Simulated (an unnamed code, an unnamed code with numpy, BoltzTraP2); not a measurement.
# KCl: deformation potentials from strained cells

What does a small strain do to the gap and valleys of KCl? The cell was relaxed beforehand at this level; its volume lies 15.0 % under that of the starting entry.

Calculated with the unnamed code; DFT LDA, scalar-relativistic, plane waves, PAW.

### Step 1. The structure

It takes space group Pm-3m (No. 221, cubic). Conventional cell: a = 3.637 Å, b = 3.637 Å, c = 3.637 Å, α = 90.00°, β = 90.00°, γ = 90.00°. Nearest to K lie 8 Cl at 3.15 Å. Nearest to Cl lie 8 K at 3.15 Å. Farther neighbours and most contacts between anions are not listed.

### Step 2. Tighter thresholds

The runs that follow take small differences, which need a base closer to rest than an ordinary relaxation gives.

Contents of input.yaml:

```yaml
crystal:
  lattice:
    - [3.6365785285, 0.0, 0.0]
    - [0.0, 3.6365785285, 0.0]
    - [0.0, 0.0, 3.6365785285]
  atoms:
    - { symbol: K, position: [0.0, 0.0, 0.0] }
    - { symbol: Cl, position: [0.5, 0.5, 0.5] }
kpoints:
  mp_grid: { grid: [6, 6, 6] }
hamiltonian:
  xc: lda
scf:
  occupations: { method: fixed }
output:
  forces: true
  stress: true
  eigenvalues: true
relax:
  adjacent_minimum: "off"
  f_tol: 0.001
  max_steps: 60
  cell: { stress_tol: 0.01 }
```

On the command line:

```sh
> dft run input.yaml --threads 2 --pin off --max-ram 5120MiB --backend cpu --events-out ev --progress --plain --runs-dir out
```

Numbers of over 12 decimals in the logs are rounded to 6 here.

Output:

```text
Engine: dft, aarch64-unknown-linux-gnu
Pseudopotentials: kind: paw
Pseudopotential: K, paw, valence charge 9, recommended cutoff 420 eV (normal), K.paw
Pseudopotential: Cl, paw, valence charge 7, recommended cutoff 420 eV (normal), Cl.paw
Functional definition: SPW92
  exchange = slater_x
  correlation = pw_c
Crystal: 2 atoms, lattice volume = 48.093 Å³
Basis set: ecut = 420 eV, 925 PW (Γ)
[...]
--- Relaxed structure (2 steps of the walk, 2 accepted, 1 SCFs on fresh bases) ---
  F+E_penalty+E_count = -2544.23091902 eV   max|allowed force component| = 3.953e-30 eV/Å   (the final SCF, on the basis selected at the relaxed cell)
  cell:  # Å, volume = 48.0814 Å³
    - [3.636293, 0, 0]
    - [0, 3.636293, 0.0]
    - [0, 0, 3.636293]
  atoms:
    - { symbol: K, position: [0, 0, 0] }
    - { symbol: Cl, position: [0.5, 0.5, 0.5] }
[key lines of the parts left out:]
SCF converged after 7 iterations
Free energy (F): -2544.230919 eV
Fermi energy:    3.290625 eV
P = ⅓ Tr σ = -0.0035 GPa (-0.035 kbar)
```

It took 2 s on 2 threads of Arm Neoverse V1, shared host; peak memory 0.27 GiB; 3.3 s of CPU time.

Little changed from the start: no atom moved by 0.005 Å and no cell edge by 0.1 %.

A gap read on the k-mesh alone can miss the band edges.

This step gave:

* free energy: -2544.2309 eV
* pressure: -0.003500 GPa
* energy per atom: -1272.1155 eV
* volume per atom: 24.04 Å³
* VBM k: 0, -0.5, -0.5
* CBM k: 0, 0, 0
* gap on the ground-state mesh: 5.119 eV
* direct gap on the ground-state mesh: 5.358 eV

### Step 3. Effective masses

The curvature is taken from levels at small steps around each extremum, in 13 directions and at two step lengths.

Contents of input.yaml:

```yaml
crystal:
  lattice:
    - [3.6362932794, 0.0, 0.0]
    - [0.0, 3.6362932794, 0.0]
    - [0.0, 0.0, 3.6362932794]
  atoms:
    - { symbol: K, position: [0.0, 0.0, 0.0] }
    - { symbol: Cl, position: [0.5, 0.5, 0.5] }
kpoints:
  mp_grid: { grid: [6, 6, 6] }
hamiltonian:
  xc: lda
scf:
  occupations: { method: gaussian, width: 0.01 }
  n_extra_bands: 8
output:
  eigenvalues: true
  eigenstates:
    kpoints:
      - [0.0, 0.0, 0.0]
      - [0.004629872, 0.0, 0.0]
      - [0.0, 0.004629872, 0.0]
      - [0.0, 0.0, 0.004629872]
      - [0.003273814, 0.003273814, 0.0]
      - [0.003273814, -0.003273814, 0.0]
      - [0.003273814, 0.0, 0.003273814]
      - [0.003273814, 0.0, -0.003273814]
      [... 204 more points cut here ...]
checkpoint:
  read: start.run
  write: ck
  compress: false
  write_wavefunctions: false
  write_every: 100000
```

Output:

```text
[...]
Crystal: 2 atoms, lattice volume = 48.081 Å³
Basis set: ecut = 420 eV, 925 PW (Γ)
Bands: 16, of which v1, the nominal top of the filled ones, is band 8 counted from 1 (7 counted from 0)
Symmetry: 48 space group operations
[...]
k-points: 20 of 216
[...]
--- Band table (eV; the first three rows and the last of 20) ---
  k-point 0: bands = [... 4 lower, -7.7533, 3.0521, 3.0521, 3.0521, 8.4100, 9.3171, 9.3171, 14.0976, ... 4 higher]
  k-point 1: bands = [... 4 lower, -7.7134, 2.3958, 3.0351, 3.0351, 9.1085, 9.5761, 10.0672, 14.0046, ... 4 higher]
  k-point 2: bands = [... 4 lower, -7.6128, 1.3861, 2.9987, 2.9987, 10.2947, 10.4791, 11.5526, 13.9810, ... 4 higher]
  k-point 19: bands = [... 4 lower, -8.0385, 1.4793, 1.4793, 1.4793, 12.2237, 12.2237, 12.2237, 13.6698, ... 4 higher]
[key lines of the parts left out:]
SCF converged after 3 iterations
Free energy (F): -2544.230919 eV
Fermi energy:    5.850310 eV
```

Run time: 3.1 s. Hardware: 2 threads; peak memory 0.31 GiB.

Numbers from this step:

- gap: 5.119 eV
- least direct gap at the extrema: 5.358 eV

Principal masses from central differences at 0.008 and 0.03 1/Å; none where several bands meet, where no mass tensor could be fitted or where the gap at the point is too small for a parabola. Band extrema:

```csv
band,point,k1,k2,k3,valleys in the zone,degeneracy,E - E_VBM (eV),direct gap there (eV),m1 (m_e),m2 (m_e),m3 (m_e),DOS mass of one valley (m_e),conductivity mass (m_e),non-parabolicity (1/eV)
conduction,Γ,0,0,0,1,1,5.119,5.358,0.368,0.368,0.368,0.368,0.368,-
conduction,M,0,-0.5,-0.5,3,1,5.875,5.875,0.526,0.578,0.578,0.56,0.559,-
valence,M,0,-0.5,-0.5,3,1,0,5.875,0.479,3.42,3.42,1.77,1.12,-
valence,Γ,0,0,0,1,3,-0.2385,5.358,-,-,-,-,-,-
```

The refined gap is 5.119 eV, within a few meV of the value on the ground-state mesh.

### Step 4. Strained cell: uniform, +0.5 %

Uniform scaling of the cell gives the volume potentials and the stiffness against it.

The cell differs from the one that the last finished run ended in (a 3.636 → 3.654 Å, b 3.636 → 3.654 Å, c 3.636 → 3.654 Å).

Contents of input.yaml:

```yaml
crystal:
  lattice:
    - [3.6544747458, 0.0, 0.0]
    - [0.0, 3.6544747458, 0.0]
    - [0.0, 0.0, 3.6544747458]
  atoms:
    - { symbol: K, position: [0.0, 0.0, 0.0] }
    - { symbol: Cl, position: [0.5, 0.5, 0.5] }
kpoints:
  mp_grid: { grid: [6, 6, 6] }
hamiltonian:
  xc: lda
scf:
  occupations: { method: gaussian, width: 0.01 }
  n_extra_bands: 6
output:
  forces: true
  stress: true
  eigenvalues: true
  eigenstates:
    kpoints: [[0.0, 0.0, 0.0], [0.0, 0.5, 0.5], [0.5, 0.0, 0.5], [0.5, 0.5, 0.0]]
  write_potential: true
  volumetric_format: npy
```

Output:

```text
[...]
Crystal: 2 atoms, lattice volume = 48.806 Å³
Basis set: ecut = 420 eV, 949 PW (Γ)
Bands: 14, of which v1, the nominal top of the filled ones, is band 8 counted from 1 (7 counted from 0)
Symmetry: 48 space group operations
[...]
k-points: 20 of 216
[...]
k-point 0: bands = [... 4 lower, -7.9163, 2.9111, 2.9111, 2.9111, 8.1880, 9.1998, 9.1998, 13.9215, ... 2 higher]
  k-point 1: bands = [... 4 lower, -7.8778, 2.2694, 2.8959, 2.8959, 8.8831, 9.4557, 9.9267, 13.8272, ... 2 higher]
  k-point 2: bands = [... 4 lower, -7.7814, 1.2813, 2.8632, 2.8632, 10.1644, 10.2494, 11.3624, 13.7960, ... 2 higher]
  k-point 19: bands = [... 4 lower, -8.1903, 1.3820, 1.3820, 1.3820, 12.0305, 12.0305, 12.0305, 13.4566, ... 2 higher]
[key lines of the parts left out:]
SCF converged after 6 iterations
Free energy (F): -2544.229944 eV
Fermi energy:    5.667858 eV
P = ⅓ Tr σ = -0.4206 GPa (-4.206 kbar)
```

The job ended after 0.77 s (2 threads; peak memory 0.3 GiB).

From the run's Fermi level; bands 1 to 8 are filled. Levels at the listed points:

```csv
k1,k2,k3,band 6 (eV),band 7 (eV),band 8 (eV),band 9 (eV),band 10 (eV),band 11 (eV)
0,0,0,-2.757,-2.757,-2.757,2.52,3.532,3.532
0,0.5,0.5,-3.986,-3.986,-2.52,3.352,4.621,6.256
0.5,0,0.5,-3.986,-3.986,-2.52,3.352,4.621,6.256
0.5,0.5,0,-3.986,-3.986,-2.52,3.352,4.621,6.256
```

The pressure is -0.42 GPa.

The run ends at a pressure of -0.42 GPa.

### Step 5. Strained cell: uniform, -0.5 %

The same strain reversed: the difference of the two runs gives the linear term.

The cell differs from the one that the last finished run ended in (a 3.654 → 3.618 Å, b 3.654 → 3.618 Å, c 3.654 → 3.618 Å).

input.yaml: that of step 4 with these lines changed.

```diff
@@ -2,5 +2,5 @@
   lattice:
-    - [3.6544747458, 0.0, 0.0]
-    - [0.0, 3.6544747458, 0.0]
-    - [0.0, 0.0, 3.6544747458]
+    - [3.618111813, 0.0, 0.0]
+    - [0.0, 3.618111813, 0.0]
+    - [0.0, 0.0, 3.618111813]
   atoms:
```

Output:

```text
[...]
Crystal: 2 atoms, lattice volume = 47.364 Å³
Basis set: ecut = 420 eV, 925 PW (Γ)
Bands: 14, of which v1, the nominal top of the filled ones, is band 8 counted from 1 (7 counted from 0)
Symmetry: 48 space group operations
[...]
k-points: 20 of 216
[...]
k-point 0: bands = [... 4 lower, -7.5878, 3.1965, 3.1965, 3.1965, 8.6378, 9.4362, 9.4362, 14.2764, ... 2 higher]
  k-point 1: bands = [... 4 lower, -7.5464, 2.5252, 3.1775, 3.1775, 9.3384, 9.6985, 10.2115, 14.1849, ... 2 higher]
  k-point 2: bands = [... 4 lower, -7.4413, 1.4934, 3.1371, 3.1371, 10.4269, 10.7129, 11.7475, 14.1691, ... 2 higher]
  k-point 19: bands = [... 4 lower, -7.8847, 1.5785, 1.5785, 1.5785, 12.4209, 12.4209, 12.4209, 13.8872, ... 2 higher]
[key lines of the parts left out:]
SCF converged after 6 iterations
Free energy (F): -2544.229937 eV
Fermi energy:    6.037269 eV
P = ⅓ Tr σ = 0.4478 GPa (4.478 kbar)
```

The job ended after 0.76 s (2 threads; peak memory 0.3 GiB).

From the run's Fermi level; bands 1 to 8 are filled. Levels at the listed points:

```csv
k1,k2,k3,band 6 (eV),band 7 (eV),band 8 (eV),band 9 (eV),band 10 (eV),band 11 (eV)
0,0,0,-2.841,-2.841,-2.841,2.6,3.399,3.399
0,0.5,0.5,-4.112,-4.112,-2.6,3.277,4.572,6.184
0.5,0,0.5,-4.112,-4.112,-2.6,3.277,4.572,6.184
0.5,0.5,0,-4.112,-4.112,-2.6,3.277,4.572,6.184
```

The pressure is 0.45 GPa.

The run ends at a pressure of 0.45 GPa.

### Step 6. Strained cell: along z, +0.5 %

A stretch along z lowers the symmetry: it can split degenerate edges and shift valleys on the z axis against those on x and y.

The cell differs from the one that the last finished run ended in (a 3.618 → 3.636 Å, b 3.618 → 3.636 Å, c 3.618 → 3.654 Å).

input.yaml: that of step 5 with these lines changed.

```diff
@@ -2,5 +2,5 @@
   lattice:
-    - [3.618111813, 0.0, 0.0]
-    - [0.0, 3.618111813, 0.0]
-    - [0.0, 0.0, 3.618111813]
+    - [3.6362932794, 0.0, 0.0]
+    - [0.0, 3.6362932794, 0.0]
+    - [0.0, 0.0, 3.6544747458]
   atoms:
```

Output:

```text
[...]
Crystal: 2 atoms, lattice volume = 48.322 Å³
Basis set: ecut = 420 eV, 933 PW (Γ)
Bands: 14, of which v1, the nominal top of the filled ones, is band 8 counted from 1 (7 counted from 0)
Symmetry: 16 space group operations
[...]
k-points: 40 of 216
[...]
k-point 0: bands = [... 4 lower, -7.8060, 2.9838, 3.0155, 3.0155, 8.3350, 9.2663, 9.2899, 14.0251, ... 2 higher]
  k-point 1: bands = [... 4 lower, -7.7687, 2.3404, 2.9982, 2.9982, 9.0373, 9.5454, 9.9943, 13.9422, ... 2 higher]
  k-point 2: bands = [... 4 lower, -7.6642, 1.3490, 2.9615, 2.9615, 10.2527, 10.4044, 11.4565, 13.9338, ... 2 higher]
  k-point 39: bands = [... 4 lower, -8.0809, 1.4430, 1.4430, 1.4543, 12.1432, 12.1669, 12.1669, 13.5681, ... 2 higher]
[key lines of the parts left out:]
SCF converged after 6 iterations
Free energy (F): -2544.230679 eV
Fermi energy:    5.793264 eV
P = ⅓ Tr σ = -0.1460 GPa (-1.460 kbar)
```

Elapsed: 1.2 s, on 2 threads; peak memory 0.3 GiB.

From the run's Fermi level; bands 1 to 8 are filled. Levels at the listed points:

```csv
k1,k2,k3,band 6 (eV),band 7 (eV),band 8 (eV),band 9 (eV),band 10 (eV),band 11 (eV)
0,0,0,-2.809,-2.778,-2.778,2.542,3.473,3.497
0,0.5,0.5,-4.039,-4.023,-2.542,3.321,4.617,6.239
0.5,0,0.5,-4.039,-4.023,-2.542,3.321,4.617,6.239
0.5,0.5,0,-4.032,-4.032,-2.568,3.33,4.57,6.194
```

At this level the gap is 5.08 eV on the k-mesh of the self-consistent run, which can miss the band edges.

### Step 7. Strained cell: along z, -0.5 %

The opposite sign, so that central differences cancel the even orders.

The cell differs from the one that the last finished run ended in (c 3.654 → 3.618 Å).

input.yaml: that of step 6 with these lines changed.

```diff
@@ -4,3 +4,3 @@
     - [0.0, 3.6362932794, 0.0]
-    - [0.0, 0.0, 3.6544747458]
+    - [0.0, 0.0, 3.618111813]
   atoms:
```

Output:

```text
[...]
Crystal: 2 atoms, lattice volume = 47.841 Å³
Basis set: ecut = 420 eV, 925 PW (Γ)
Bands: 14, of which v1, the nominal top of the filled ones, is band 8 counted from 1 (7 counted from 0)
Symmetry: 16 space group operations
[...]
k-points: 40 of 216
[...]
k-point 0: bands = [... 4 lower, -7.6944, 3.0892, 3.0892, 3.1216, 8.4848, 9.3444, 9.3694, 14.1291, ... 2 higher]
  k-point 1: bands = [... 4 lower, -7.6579, 2.4520, 3.0725, 3.0725, 9.1793, 9.6070, 10.1423, 14.0675, ... 2 higher]
  k-point 2: bands = [... 4 lower, -7.5614, 1.4234, 3.0364, 3.0364, 10.3369, 10.5544, 11.6498, 14.0282, ... 2 higher]
  k-point 39: bands = [... 4 lower, -7.9832, 1.5044, 1.5161, 1.5161, 12.2808, 12.2808, 12.3056, 13.7264, ... 2 higher]
[key lines of the parts left out:]
SCF converged after 6 iterations
Free energy (F): -2544.230686 eV
Fermi energy:    5.920921 eV
P = ⅓ Tr σ = 0.1433 GPa (1.433 kbar)
```

The job ended after 1.2 s (2 threads; peak memory 0.3 GiB).

From the run's Fermi level; bands 1 to 8 are filled. Levels at the listed points:

```csv
k1,k2,k3,band 6 (eV),band 7 (eV),band 8 (eV),band 9 (eV),band 10 (eV),band 11 (eV)
0,0,0,-2.832,-2.832,-2.799,2.564,3.423,3.449
0,0.5,0.5,-4.087,-4.07,-2.591,3.297,4.564,6.174
0.5,0,0.5,-4.087,-4.07,-2.591,3.297,4.564,6.174
0.5,0.5,0,-4.078,-4.078,-2.564,3.288,4.612,6.237
```

The run ends at a pressure of 0.14 GPa.

### Step 8. Strained cell: shear along [111], +0.5 %

A shear along [111] gives the trigonal potential and C44.

The cell differs from the one that the last finished run ended in (c 3.618 → 3.636 Å, α 90.0 → 89.4°, β 90.0 → 89.4°, γ 90.0 → 89.4°).

input.yaml: that of step 7 with these lines changed.

```diff
@@ -2,5 +2,5 @@
   lattice:
-    - [3.6362932794, 0.0, 0.0]
-    - [0.0, 3.6362932794, 0.0]
-    - [0.0, 0.0, 3.618111813]
+    - [3.6362932794, 0.0181814664, 0.0181814664]
+    - [0.0181814664, 3.6362932794, 0.0181814664]
+    - [0.0181814664, 0.0181814664, 3.6362932794]
   atoms:
```

Output:

```text
[...]
Crystal: 2 atoms, lattice volume = 48.078 Å³
Basis set: ecut = 420 eV, 937 PW (Γ)
Bands: 14, of which v1, the nominal top of the filled ones, is band 8 counted from 1 (7 counted from 0)
Symmetry: 12 space group operations
[...]
k-points: 32 of 216
[...]
k-point 0: bands = [... 4 lower, -7.7476, 3.0482, 3.0482, 3.0613, 8.4105, 9.3183, 9.3183, 14.0602, ... 2 higher]
  k-point 1: bands = [... 4 lower, -7.7120, 2.3962, 3.0273, 3.0434, 9.1089, 9.5776, 10.0683, 13.9859, ... 2 higher]
  k-point 2: bands = [... 4 lower, -7.6099, 1.3865, 2.9831, 3.0141, 10.2966, 10.4791, 11.5523, 13.9616, ... 2 higher]
  k-point 31: bands = [... 4 lower, -8.0340, 1.4710, 1.4838, 1.4838, 12.1154, 12.2811, 12.2811, 13.5777, ... 2 higher]
[key lines of the parts left out:]
SCF converged after 6 iterations
Free energy (F): -2544.230431 eV
Fermi energy:    5.850578 eV
P = ⅓ Tr σ = 0.0092 GPa (0.092 kbar)
```

Run time: 1 s. Hardware: 2 threads; peak memory 0.3 GiB; 1.9 s of CPU time.

From the run's Fermi level; bands 1 to 8 are filled. Levels at the listed points:

```csv
k1,k2,k3,band 6 (eV),band 7 (eV),band 8 (eV),band 9 (eV),band 10 (eV),band 11 (eV)
0,0,0,-2.802,-2.802,-2.789,2.56,3.468,3.468
0,0.5,0.5,-4.061,-4.034,-2.56,3.316,4.597,6.221
0.5,0,0.5,-4.061,-4.034,-2.56,3.316,4.597,6.221
0.5,0.5,0,-4.061,-4.034,-2.56,3.316,4.597,6.221
```

The run ends at a pressure of 0.01 GPa.

### Step 9. Strained cell: shear along [111], -0.5 %

The same strain reversed: the difference of the two runs gives the linear term.

The cell differs from the one that the last finished run ended in (α 89.4 → 90.6°, β 89.4 → 90.6°, γ 89.4 → 90.6°).

input.yaml, the sections that differ from step 8:

```yaml
crystal:
  lattice:
    - [3.6362932794, -0.0181814664, -0.0181814664]
    - [-0.0181814664, 3.6362932794, -0.0181814664]
    - [-0.0181814664, -0.0181814664, 3.6362932794]
  atoms:
    - { symbol: K, position: [0.0, 0.0, 0.0] }
    - { symbol: Cl, position: [0.5, 0.5, 0.5] }
# kpoints, hamiltonian, scf, output: as in step 8
```

Output:

```text
[...]
Crystal: 2 atoms, lattice volume = 48.078 Å³
Basis set: ecut = 420 eV, 937 PW (Γ)
Bands: 14, of which v1, the nominal top of the filled ones, is band 8 counted from 1 (7 counted from 0)
Symmetry: 12 space group operations
[...]
k-points: 32 of 216
[...]
k-point 0: bands = [... 4 lower, -7.7497, 3.0449, 3.0564, 3.0564, 8.4104, 9.3183, 9.3183, 14.0308, ... 2 higher]
  k-point 1: bands = [... 4 lower, -7.7120, 2.3963, 3.0277, 3.0431, 9.1088, 9.5776, 10.0683, 13.9867, ... 2 higher]
  k-point 2: bands = [... 4 lower, -7.6098, 1.3865, 2.9831, 3.0141, 10.2967, 10.4790, 11.5524, 13.9471, ... 2 higher]
  k-point 31: bands = [... 4 lower, -8.0284, 1.4755, 1.4755, 1.4876, 12.1690, 12.1690, 12.3397, 13.6238, ... 2 higher]
[key lines of the parts left out:]
SCF converged after 6 iterations
Free energy (F): -2544.230370 eV
Fermi energy:    5.850571 eV
P = ⅓ Tr σ = 0.0099 GPa (0.099 kbar)
```

Elapsed: 1 s, on 2 threads; peak memory 0.3 GiB.

From the run's Fermi level; bands 1 to 8 are filled. Levels at the listed points:

```csv
k1,k2,k3,band 6 (eV),band 7 (eV),band 8 (eV),band 9 (eV),band 10 (eV),band 11 (eV)
0,0,0,-2.806,-2.794,-2.794,2.56,3.468,3.468
0,0.5,0.5,-4.062,-4.033,-2.56,3.316,4.597,6.218
0.5,0,0.5,-4.062,-4.033,-2.56,3.316,4.597,6.218
0.5,0.5,0,-4.062,-4.033,-2.56,3.316,4.597,6.218
```

The run ends at a pressure of 0.01 GPa.

### Step 10. Deformation potentials

Levels of different cells share no zero. Differences between bands need none; single edges are taken against the potential at the nuclei and a deep semicore band.

This step: DFT LDA, scalar-relativistic, plane waves, PAW (unnamed code with numpy post-processing).

Numbers from this step:

```
bulk modulus                            : 28.9 GPa
conduction volume potential             : -4.119 eV, from the deepest semicore band
valence volume potential                : 1.236 eV, from the deepest semicore band
C11                                     : 62.8 GPa
C12                                     : 12 GPa
C44                                     : 11.5 GPa
volume deformation potential of the gap : -5.354 eV, dE_gap/dlnV
pressure coefficient of the gap         : 185 meV/GPa
```

Central differences at +-0.005; hydro per unit volume strain; trig: xy = yz = xz; mean over a degenerate set; potential at the nuclei: smooth potential under a Gaussian of 0.2 Å, mean over atoms; neither reference gives absolute potentials. Deformation, by row:

```csv
strain,band,point,kx (Å⁻¹),ky (Å⁻¹),kz (Å⁻¹),"dE/d(strain), from the electrostatic potential at the nuclei (eV)",the same from the deepest semicore band (eV),lowest branch less the mean (eV),highest branch less the mean (eV)
hydro,conduction,Γ,0,0,0,-4.877,-4.119,-,-
hydro,valence,M,0,-0.864,-0.864,0.477,1.236,-,-
zz,conduction,Γ,0,0,0,-4.881,-4.115,-,-
zz,valence,M,0,-0.864,-0.864,2.231,2.997,-,-
zz,valence,M,-0.864,-0.864,0,-3.054,-2.288,-,-
trig,conduction,Γ,0,0,0,0.011,0.011,-,-
trig,valence,M,0,-0.864,-0.864,0.001,0,-,-
```

One per cent more volume, by uniform scaling, moves the gap of 5.12 eV by -54 meV.

### Step 11. What came out

```yaml
bulk_modulus: 28.9 GPa
conduction_volume_potential: -4.119 eV, from the deepest semicore band
valence_volume_potential: 1.236 eV, from the deepest semicore band
c11: 62.8 GPa
c12: 12 GPa
c44: 11.5 GPa
volume_deformation_potential_of_the_gap: -5.354 eV, dE_gap/dlnV
pressure_coefficient_of_the_gap: 185 meV/GPa
```

What this shows: The gap changes by -5.35 eV per unit of uniform volume strain, and by 185 meV per GPa of hydrostatic pressure. Uniform shrinking of the cell opens the gap. Differences between bands need no reference. Shifts of a single edge depend on the reference, and neither one used here is absolute.

[Launcher and loader lines and one remark on files are left out of these logs.]

[Logs are printed without paths, hosts, clocks, repeated set-up lines and the standing remarks that a program may print on its own settings, such as how far it seeks lower states.]

[Hosts, paths, dates, database ids (printed as entryN), source tags and the programs' standing remarks are cut or masked in the printed files.]
